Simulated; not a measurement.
# Direct or indirect: GaS (R-3m)

```
Ga S
1.0
     1.80182    1.04028    7.98931
    -1.80182    1.04028    7.98931
     0.00000   -2.08057    7.98931
Ga S
2 2
Direct
  0.05082 0.05082 0.05082
  0.94918 0.94918 0.94918
  0.76195 0.76195 0.76195
  0.23805 0.23805 0.23805
```

Method: PBE, independent particles, without spin-orbit coupling, line width 0.2 eV (Gaussian). The band structure gives a fundamental gap of 1.68 eV. The spectrum of vertical transitions near the edge:

| E (eV) | Im ε, E ∥ xy | Im ε, E ∥ z |
| --- | --- | --- |
| 1.20 | 0.00 | 0.00 |
| 1.32 | 0.00 | 0.00 |
| 1.44 | 0.00 | 0.02 |
| 1.56 | 0.00 | 0.09 |
| 1.68 | 0.00 | 0.27 |
| 1.80 | 0.00 | 0.51 |
| 1.92 | 0.01 | 0.72 |
| 2.04 | 0.01 | 0.86 |
| 2.16 | 0.02 | 0.97 |
| 2.28 | 0.02 | 1.06 |
| 2.40 | 0.03 | 1.15 |
| 2.52 | 0.05 | 1.26 |
| 2.64 | 0.09 | 1.44 |
| 2.76 | 0.23 | 1.85 |
| 2.88 | 0.55 | 2.57 |
| 3.00 | 1.04 | 3.37 |
| 3.12 | 1.58 | 4.05 |
| 3.24 | 2.11 | 4.77 |
| 3.36 | 2.55 | 5.45 |
| 3.48 | 2.91 | 5.85 |
| 3.60 | 3.28 | 6.43 |
| 3.72 | 3.78 | 8.03 |
| 3.84 | 4.27 | 10.32 |
| 3.96 | 4.44 | 11.88 |

Q: Is the gap direct or indirect, and about where do vertical transitions set in?

A: Direct: the band path has its least direct gap at the fundamental one, 1.68 eV, and the curves rise from there. Lines are broadened by 0.2 eV, which spreads the edge. Along the first axis the transitions at the gap are weak, so the curve there climbs slowly.

Wall times of the underlying runs (PBE, GaS, 4 atoms, k-mesh 7×7×7, cutoff 420 eV), all on 2 threads of Arm Neoverse N1, shared host:

| run | dense mesh | wall time |
| --- | --- | --- |
| SCF and bands | – | 13 s |
| SCF and optical response | 10×10×10 | 24 min |

[Logs are printed without paths, hosts, clocks, repeated set-up lines and the standing remarks that a program may print on its own settings, such as how far it seeks lower states.]
